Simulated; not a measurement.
# Moving the knobs of a GW run on Na2CaMgP2O8 (P-3m1)

Aim: change settings of a G0W0 run on Na2CaMgP2O8 (P-3m1) and see what moves.

Calculated with an electronic-structure code; G0W0 on LDA, plane waves, PAW.

In doubt: masses and optical values from hybrid runs of this build are listed as unsure (step 3), which bears on the screening that GW takes from such a start.

**1. Set-up**

The structure is trigonal, space group P-3m1 (No. 164). Conventional cell: a = 5.309 Å, b = 5.309 Å, c = 7.237 Å, α = 90.00°, β = 90.00°, γ = 120.00°. Nearest to Na lie 7 O at 2.06 to 2.66 Å. Ca has 6 O at 2.30 Å nearest. Mg has 6 O at 2.54 Å nearest. P has 4 O at 1.50 to 1.56 Å nearest. Nearest to O lie 1 P at 1.50 Å and 1 Na at 2.06 Å. O has 1 P at 1.56 Å and 1 Ca at 2.30 Å and 1 Mg at 2.54 Å and 2 Na at 2.66 Å nearest. Farther neighbours and most contacts between anions are not listed.

Geometry: measured cell, ions relaxed with LDA. The runs that relaxed it are not among those shown. The default PAW set here is soft_2. Its files were made with PBE.

**2. The base run: 3×3×2 mesh, 377 empty bands, screening to 96 eV**

G0W0 replaces the xc potential by the self-energy, built once from these orbitals. Only a window of levels is corrected, while the sums run over the empty bands that the input names.

Contents of input.yaml:

```yaml
crystal:
  lattice:
    - [5.309, 0.0, 0.0]
    - [-2.6545, 4.5977288687, 0.0]
    - [0.0, 0.0, 7.237]
  atoms:
    - { symbol: Na, position: [0.3333333333, 0.6666666667, 0.7042996018] }
    - { symbol: Na, position: [0.6666666667, 0.3333333333, 0.2957003982] }
    - { symbol: Ca, position: [0.0, 0.0, 0.5] }
    - { symbol: Mg, position: [0.0, 0.0, 0.0] }
    - { symbol: P, position: [0.3333333333, 0.6666666667, 0.1970762484] }
    - { symbol: P, position: [0.6666666667, 0.3333333333, 0.8029237516] }
    - { symbol: O, position: [0.3333333333, 0.6666666667, -0.0106699007] }
    - { symbol: O, position: [0.6666666667, 0.3333333333, 1.0106699007] }
    - { symbol: O, position: [0.174395379, 0.825604621, 0.271664958] }
    - { symbol: O, position: [0.174395379, 0.3487907579, 0.271664958] }
    - { symbol: O, position: [0.6512092421, 0.825604621, 0.271664958] }
    - { symbol: O, position: [0.825604621, 0.174395379, 0.728335042] }
    - { symbol: O, position: [0.3487907579, 0.174395379, 0.728335042] }
    - { symbol: O, position: [0.825604621, 0.6512092421, 0.728335042] }
kpoints:
  mp_grid: { grid: [3, 3, 2] }
hamiltonian:
  xc: lda
scf:
  occupations: { method: fixed }
gw:
  n_empty_bands: 377
  ecut_chi: 96
  qp_bands: [v4, c4]
  qp_kpoints: band_edges
  screening: { model: contour_deformation }
```

On the command line:

```console
$ dft run input.yaml --threads 3 --pin off --max-ram 92160MiB --backend cuda --events-out ev --progress --plain --runs-dir out --devices 1 --max-vram 13GiB  # rebuilt from the run's record
```

Numbers of over 12 decimals in the logs are rounded to 6 here.

Output:

```text
GPUs: using 1 of 1 available (devices: 1).
Engine: dft, x86_64-unknown-linux-gnu
Pseudopotentials: kind: paw
Pseudopotential: Na, paw, valence charge 9, recommended cutoff 420 eV (normal), Na.paw
Pseudopotential: Ca, paw, valence charge 10, recommended cutoff 420 eV (normal), Ca.paw
Pseudopotential: Mg, paw, valence charge 10, recommended cutoff 420 eV (normal), Mg.paw
Pseudopotential: P, paw, valence charge 5, recommended cutoff 420 eV (normal), P.paw
Pseudopotential: O, paw, valence charge 6, recommended cutoff 420 eV (normal), O.paw
Functional definition: SPW92
  exchange = slater_x
  correlation = pw_c
device memory: the entry about to start is reckoned to put 3.2 GiB on a device that reports 54.2 GiB free (of which the cap on the GPU budget leaves the run 13.0 GiB)
GPU FFT provider: cuFFT
GPU libraries: cuBLAS 13.8.2, cuFFT 12.4.0, cuSOLVER 12.3.4
Crystal: 14 atoms, lattice volume = 176.650 Å³
Basis set: ecut = 420 eV, 3439 PW (Γ)
Bands: 62, of which v1, the nominal top of the filled ones, is band 48 counted from 1 (47 counted from 0)
Symmetry: 12 space group operations
Space group: P-3m1 (ITA 164), of the structure as read, at distance tolerance 5.6e-5 Å
k-points: 6 of 18
Non-local potential: Na, projectors of the file, l = 0: 3, l = 1: 2, l = 2: 1
Non-local potential: Ca, projectors of the file, l = 0: 3, l = 1: 2, l = 2: 2
Non-local potential: Mg, projectors of the file, l = 0: 3, l = 1: 2, l = 2: 1
Non-local potential: P, projectors of the file, l = 0: 2, l = 1: 2, l = 2: 2
Non-local potential: O, projectors of the file, l = 0: 2, l = 1: 2, l = 2: 1
PAW form: soft (Blöchl's): semilocal exchange-correlation on the pseudo side does not see the compensation charge
PAW frozen core: Na, regenerated for the run's functional, and the local potential with it (the file was generated under x = pbe(κ = 0.804, μ = 0.219515), c = pbe(β = 0.066725))
PAW frozen core: Ca, regenerated for the run's functional, and the local potential with it (the file was generated under x = pbe(κ = 0.804, μ = 0.219515), c = pbe(β = 0.066725))
PAW frozen core: Mg, regenerated for the run's functional, and the local potential with it (the file was generated under x = pbe(κ = 0.804, μ = 0.219515), c = pbe(β = 0.066725))
PAW frozen core: P, regenerated for the run's functional, and the local potential with it (the file was generated under x = pbe(κ = 0.804, μ = 0.219515), c = pbe(β = 0.066725))
PAW frozen core: O, regenerated for the run's functional, and the local potential with it (the file was generated under x = pbe(κ = 0.804, μ = 0.219515), c = pbe(β = 0.066725))
PAW one-centre angular grid: Na, 110 points (default); XC on 64 Gauss nodes
PAW one-centre angular grid: Ca, 110 points (default); XC on 64 Gauss nodes
[...]
Internal energy: -12515.261239 eV  (E = F + TS)
E sigma→0 (E₀):  -12515.261239 eV
Fermi energy:    4.357171 eV
--- Per-component energies (eV) ---
  E_band       = -1038.389040
  E_kinetic    = 2165.176858
  E_local      = -7861.211535  (includes V_loc(G=0)·N_el)
  E_nonlocal   = 859.795619
  E_hartree    = 2737.854410
  E_xc         = -950.507038
  E_vxc        = -1184.712046  (∫ρ·V_xc dr)
  E_paw        = -3838.642541  (= ΣΔE_a)
  E_vpaw       = -493.162807  (= ΣTr[D̂ρ^β])
  E_aug_tail   = 0.020308  (compensation charges beyond the density's cutoff)
  E_ewald      = -5629.472820
  E_core_change = 1.725500  (= ΣΔE_core)
  E_smearing   = -0.000000  (= −TS)
  E_closure    = -0.000000  (closes the sum)
  Σ components = -12515.261239   (vs F -12515.261239, Δ=0.00e0)
--- Band table (eV; the first three rows and the last of 6) ---
  k-point 0: bands = [... 44 lower, 4.2932, 4.3530, 4.3542, 4.3542, 7.4214, 9.7489, 10.6868, 10.6868, ... 10 higher]
  k-point 1: bands = [... 44 lower, 4.3057, 4.3125, 4.3125, 4.3407, 8.4519, 8.7165, 10.5365, 10.5365, ... 10 higher]
  k-point 2: bands = [... 44 lower, 3.8798, 4.0318, 4.1489, 4.3572, 8.5162, 10.2028, 10.2398, 11.1639, ... 10 higher]
  k-point 5: bands = [... 44 lower, 4.0220, 4.0292, 4.0292, 4.1006, 9.7085, 10.1247, 10.1247, 10.8679, ... 10 higher]
--- G₀W₀: contour deformation, 6 samples at zero and on the imaginary axis and 2 off it, 18 q-points, 377 empty bands' worth ---
  eigenvalues of the whole cell's RPA ε∞ on this k-mesh (on a slab, of 1 + 4πα/V) = 2.7286, 2.7286, 2.7735; static W/v taken at q = 0 is 0.364452
  bands read: the sum over 425 bands ends inside a degenerate multiplet in 1 slot, whose members it reads at an even weight; the widest, k=4: bands 425 to 426 (counted from 1) at 1/2 each
  gw.qp_kpoints: band_edges: 6 of 6 stored k-points solved, in 1 pass; an edge of the gap read off the rows below is read off those points alone
  `?` marks the rows in doubt; gw_qp.tsv's column doubts and the gw_qp event give each row's grounds
    ik  band        ε_KS         Σx   Σc(E_QP)       V_xc       Z   E_QP_lin       E_QP  E_QP is
     0    45      4.2932   -26.5130     4.5026   -20.9528  0.7789     3.2219     3.2356  root
     0    46      4.3530   -26.6235     4.5032   -21.0764  0.7789     3.2959     3.3092  root
     0    47      4.3542   -26.0395     4.3873   -20.5776  0.7766     3.2642     3.2796  root
     0    48      4.3542   -26.0395     4.3873   -20.5776  0.7766     3.2642     3.2796  root
     0    49      7.4214    -6.0728    -3.4222   -10.7645  0.8538     8.7039     8.6908  root
     0    50      9.7489    -7.2826    -3.8840   -12.9513  0.8328    11.5705    11.5335  root
     0    51     10.6868    -7.0995    -4.5516   -14.0420  0.8308    13.1572    13.0778  root
     0    52     10.6868    -7.0995    -4.5516   -14.0420  0.8308    13.1572    13.0778  root
[...]
2    52     11.1639    -7.6374    -4.7721   -14.9794  0.8242    13.8360    13.7337  root ?
[...]
5    49      9.7085    -7.9007    -3.6895   -13.1974  0.8261    11.3461    11.3157  root
     5    50     10.1247    -6.1006    -3.7532   -11.5560  0.8418    11.8594    11.8269  root
     5    51     10.1247    -6.1006    -3.7532   -11.5560  0.8418    11.8594    11.8269  root
     5    52     10.8679    -6.7219    -4.4335   -13.3039  0.8312    13.0794    13.0163  root
[key lines of the parts left out:]
SCF converged after 8 iterations
Free energy (F): -12515.261239 eV
```

The job ended after 13 s (1 × NVIDIA H100 80GB HBM3 (shared by 6 runs) with 3 threads of AMD EPYC 7R13 (Zen 3), shared host; peak memory 1.4 GiB; 17 s of CPU time).

Numbers from this step:

```
bands summed                                 : 425
RPA ε∞ on this mesh (eigenvalues)            : 2.729, 2.729, 2.773
plane waves in the screening matrix          : 401
q-points in the mesh                         : 18
G0W0 gap on the mesh                         : 5.382 eV
k of the valence top                         : 0, 0, 0
k of the conduction bottom                   : 0, 0, 0
starting gap on the mesh                     : 3.064 eV
Z at the valence top                         : 0.7789
Z at the conduction bottom                   : 0.8538
least direct G0W0 gap on the computed points : 5.382 eV
```

The gap on the mesh goes from 3.06 eV to 5.38 eV, a correction of +2.32 eV. Between the two edge states, bare exchange in place of the xc potential would open the gap by 10.24 eV, and correlation takes back 7.93 eV.

**3. Variant: starting point**

This step: G0W0 on Hartree-Fock, plane waves, PAW.

input.yaml: that of step 2 with these lines changed.

```diff
@@ -23,3 +23,3 @@
 hamiltonian:
-  xc: lda
+  xc: hf
 scf:
@@ -27,4 +27,4 @@
 gw:
-  n_empty_bands: 377
-  ecut_chi: 96
+  n_empty_bands: 401
+  ecut_chi: 100
   qp_bands: [v4, c4]
```

Output:

```text
GPUs: using 1 of 1 available (devices: 1).
[...]
davidson cushion auto → on  (no smearing: the cushion is to keep the highest requested band from converging to the state above it; pin scf.eigensolver.cushion to override)
[...]
GPU FFT provider: cuFFT
GPU libraries: cuBLAS 13.8.2, cuFFT 12.4.0, cuSOLVER 12.3.4
Crystal: 14 atoms, lattice volume = 176.650 Å³
Basis set: ecut = 420 eV, 3439 PW (Γ)
Bands: 62, of which v1, the nominal top of the filled ones, is band 48 counted from 1 (47 counted from 0)
[... 1 set-up line as in the run before ...]
[...]
k-points: 6 of 18
[...]
GPU buffer pool allocated for 64800 grid points (all kernels)
[...]
SCF iter   1: F=—  HF=-12628.182379 eV  |F-HF|=—  |Δ(HF+E_count)|=         —  Δρ=8.50e-3  dr2=1.08e-1  ethr=1.77e-3  ⟨swp⟩=9.5  Hψ=1952  notcnv=0
[...]
SCF iter   3: F=-12628.149439 eV  HF=-12628.149154 eV  |F-HF|=2.85e-4  |Δ(HF+E_count)|=   5.19e-3  Δρ=1.04e-3  dr2=8.26e-4  ethr=8.45e-7  ⟨swp⟩=3.0  Hψ=1845  notcnv=0
SCF 1 stopped early in 3 iterations: F = -12628.149439 eV  dr2 = 8.26e-4
[...]
GPU FFT provider: cuFFT
GPU libraries: cuBLAS 13.8.2, cuFFT 12.4.0, cuSOLVER 12.3.4
[...]
GPU buffer pool allocated for 64800 grid points (all kernels)
[...]
Frozen-core exchange: fock
[...]
Internal energy: -12643.911931 eV  (E = F + TS)
E sigma→0 (E₀):  -12643.911931 eV
Fermi energy:    -0.787745 eV
[...]
--- Band table (eV; the first three rows and the last of 6) ---
  k-point 0: bands = [... 44 lower, -0.9559, -0.8800, -0.7877, -0.7877, 12.4166, 15.3630, 16.8874, 16.8874, ... 4 higher]
  k-point 1: bands = [... 44 lower, -0.9418, -0.8943, -0.8169, -0.8169, 13.6326, 13.8263, 16.5804, 16.5804, ... 4 higher]
  k-point 2: bands = [... 44 lower, -1.3425, -1.1655, -1.0219, -0.8063, 13.5922, 15.5485, 15.9109, 17.6017, ... 4 higher]
  k-point 5: bands = [... 44 lower, -1.1939, -1.1567, -1.1567, -1.1317, 15.2483, 15.2483, 15.3046, 16.7618, ... 4 higher]
  guard bands above this table: 6 of the run's 62 bands. The solve was not asked for them (output.publish_guard_bands: true or output.eigenvalues: true publishes all)
[...]
0    45     -0.9559   -26.6309     2.7222   -26.6133  0.8988     1.7334     1.7487  root
     0    46     -0.8800   -26.7267     2.7268   -26.7092  0.8987     1.8139     1.8292  root
     0    47     -0.7877   -26.2798     2.6337   -26.2631  0.8995     1.8150     1.8293  root
     0    48     -0.7877   -26.2798     2.6337   -26.2631  0.8995     1.8150     1.8293  root
     0    49     12.4166    -4.5242    -2.2152    -4.5440  0.9394    10.2278    10.2212  root
     0    50     15.3630    -5.3923    -2.2953    -5.3986  0.9326    13.0823    13.0741  root
     0    51     16.8874    -4.6661    -2.4099    -4.6729  0.9353    14.4931    14.4843  root
     0    52     16.8874    -4.6661    -2.4099    -4.6729  0.9353    14.4931    14.4843  root
[...]
5    49     15.2483    -4.0314    -2.1631    -4.0383  0.9386    13.0989    13.0921  root
     5    50     15.2483    -4.0314    -2.1631    -4.0383  0.9386    13.0989    13.0921  root
     5    51     15.3046    -5.6346    -2.3156    -5.6421  0.9311    13.0051    12.9965  root
     5    52     16.7618    -4.6942    -2.3819    -4.7018  0.9350    14.3962    14.3875  root
[key lines of the parts left out:]
Free energy (F): -12643.911931 eV
```

Wall time 42 s (1 × NVIDIA H100 80GB HBM3 (shared by 6 runs) with 3 threads); peak memory 1.8 GiB; 61 s of CPU time.

The G0W0 gap on the mesh is 8.391 eV.

Against the base:

| setting | base | variant |
| --- | --- | --- |
| start | LDA | Hartree-Fock |
| empty bands | 377 | 401 |
| screening cutoff (eV) | 96 | 100 |

| quantity | variant | base |
| --- | --- | --- |
| starting gap on the mesh | 13.204 | 3.064 |
| G0W0 gap on the mesh | 8.391 | 5.382 |
| least direct G0W0 gap on the computed points | 8.392 | 5.382 |
| Z at the valence top | 0.899 | 0.779 |
| Z at the conduction bottom | 0.939 | 0.854 |

**4. Variant: static remainder**

This step: G0W0 on LDA, plane waves, norm-conserving pseudopotentials.

input.yaml: that of step 3 with these lines changed.

```diff
@@ -23,3 +23,4 @@
 hamiltonian:
-  xc: hf
+  xc: lda
+  pseudopotentials: { kind: nc }
 scf:
@@ -27,3 +28,3 @@
 gw:
-  n_empty_bands: 401
+  n_empty_bands: 186
   ecut_chi: 100
@@ -32 +33,2 @@
   screening: { model: contour_deformation }
+  static_remainder: true
```

Output:

```text
Warning: gw takes pair_densities: pseudo, which can misplace gaps by tens of per cent, since gw.static_remainder lacks the terms of the atoms
GPUs: using 1 of 1 available (devices: 1).
[...]
GPU FFT provider: cuFFT
GPU libraries: cuBLAS 13.8.2, cuFFT 12.4.0, cuSOLVER 12.3.4
Crystal: 14 atoms, lattice volume = 176.650 Å³
Basis set: ecut = 1197.300995 eV, 16583 PW (Γ)
Bands: 62, of which v1, the nominal top of the filled ones, is band 48 counted from 1 (47 counted from 0)
[... 1 set-up line as in the run before ...]
[...]
k-points: 6 of 18
[...]
GPU buffer pool allocated for 324000 grid points (all kernels)
[...]
SCF iter   1: F=—  HF=-9145.848165 eV  |F-HF|=—  |Δ(HF+E_count)|=         —  Δρ=1.03e-1  dr2=2.41e1  ethr=3.10e-3  ⟨swp⟩=8.3  Hψ=1724  notcnv=0  defer=75
[...]
SCF iter  10: F=-9136.776885 eV  HF=-9136.776885 eV  |F-HF|=6.58e-10  |Δ(HF+E_count)|=   7.79e-8  Δρ=2.31e-6  dr2=9.55e-9  ethr=1.04e-10  ⟨swp⟩=19.0  Hψ=2510  notcnv=0
SCF 1 converged in 10 iterations: F = -9136.776885 eV  dr2 = 9.55e-9
[...]
G₀W₀ screening: q 1/6
[... further progress lines ...]
[...]
SCF converged after 10 iterations
Free energy (F): -9136.776885 eV
[...]
Internal energy: -9136.776885 eV  (E = F + TS)
E sigma→0 (E₀):  -9136.776885 eV
Fermi energy:    4.327752 eV
[...]
--- Band table (eV; the first three rows and the last of 6) ---
  k-point 0: bands = [... 44 lower, 4.2642, 4.3233, 4.3246, 4.3246, 7.4209, 9.7282, 10.6696, 10.6696, ... 10 higher]
  k-point 1: bands = [... 44 lower, 4.2761, 4.2836, 4.2836, 4.3113, 8.4411, 8.7059, 10.5213, 10.5213, ... 10 higher]
  k-point 2: bands = [... 44 lower, 3.8515, 4.0037, 4.1198, 4.3278, 8.5079, 10.1842, 10.2239, 11.1460, ... 10 higher]
  k-point 5: bands = [... 44 lower, 3.9937, 4.0013, 4.0013, 4.0712, 9.6892, 10.1120, 10.1120, 10.8541, ... 10 higher]
[...]
static-remainder magnitude (band-truncation diagnostic): 1.0057 eV
[...]
0    45      4.2642   -25.6675     4.3072   -19.7927  0.7804     2.6645     2.6966  root
     0    46      4.3233   -25.7677     4.3046   -19.9036  0.7804     2.7322     2.7637  root
     0    47      4.3246   -25.1984     4.2079   -19.4196  0.7779     2.7183     2.7536  root
     0    48      4.3246   -25.1984     4.2079   -19.4196  0.7779     2.7183     2.7536  root
     0    49      7.4209    -5.4231    -3.4488   -10.0432  0.8540     8.6031     8.5922  root
     0    50      9.7282    -6.5308    -3.9575   -12.0256  0.8340    11.2916    11.2655  root
     0    51     10.6696    -6.5185    -4.6615   -13.1569  0.8322    12.6959    12.6467  root
     0    52     10.6696    -6.5185    -4.6615   -13.1569  0.8322    12.6959    12.6467  root
[...]
5    49      9.6892    -7.1401    -3.7459   -12.3295  0.8273    11.1562    11.1326  root
     5    50     10.1120    -5.5963    -3.8379   -10.9119  0.8428    11.6134    11.5897  root
     5    51     10.1120    -5.5963    -3.8379   -10.9119  0.8428    11.6134    11.5897  root
     5    52     10.8541    -6.1109    -4.5386   -12.4578  0.8324    12.7040    12.6623  root
```

Wall time 12 s (1 × NVIDIA H100 80GB HBM3 (shared by 6 runs) with 3 threads); peak memory 1.8 GiB; 18 s of CPU time.

Against the base:

| setting | base | variant |
| --- | --- | --- |
| files | default PAW | norm-conserving |
| empty bands | 377 | 186 |
| screening cutoff (eV) | 96 | 100 |
| static remainder | - | true |

| quantity | variant | base |
| --- | --- | --- |
| starting gap on the mesh | 3.093 | 3.064 |
| G0W0 gap on the mesh | 5.828 | 5.382 |
| least direct G0W0 gap on the computed points | 5.829 | 5.382 |
| Z at the valence top | 0.778 | 0.779 |
| Z at the conduction bottom | 0.854 | 0.854 |

**5. What came out**

| Quantity | Value |
| --- | --- |
| base | 5.38 eV, 13 s |
| starting point | 8.39 eV, 42 s |
| static remainder | 5.83 eV, 12 s |

In words: Starting point: the gap moves by +3.01 eV and the time by a factor of 3.1. The variant differs from the base in start, empty bands and screening cutoff together, so the change can't be laid to one of them. Static remainder: the gap moves by +0.45 eV (the plane-wave cutoff goes from 420 to 1197.3 eV); such settings are too crude to quote. The variant differs from the base in files, empty bands, screening cutoff and static remainder together, so the change can't be laid to one of them. This option needs pseudo pair densities, which the log warns can misplace gaps. All runs here use a coarse mesh and modest cutoffs; they test settings and are not final values. The 3×3×2 mesh is coarse for this cell (its supercell is 14 Å along the shortest edge). The RPA ε∞ on it, from the LDA start, is 2.73 and 2.77; such meshes misread the long-range screening, most where the gap is narrow.

[Paths, hosts, dates, memory and timing lines, banners, echoed tables and standing remarks are left out of the program output.]

[Logs are printed without paths, hosts, clocks, repeated set-up lines and the standing remarks that a program may print on its own settings, such as how far it seeks lower states.]

[Runs of the session that timed out or met a known fault of the program may be left out.]

[Cells called generated may have been cut or substituted from an entry of the Crystallography Open Database or the Materials Project.]

[Hosts, paths, dates, database ids (printed as entryN), source tags and the programs' standing remarks are cut or masked in the printed files.]
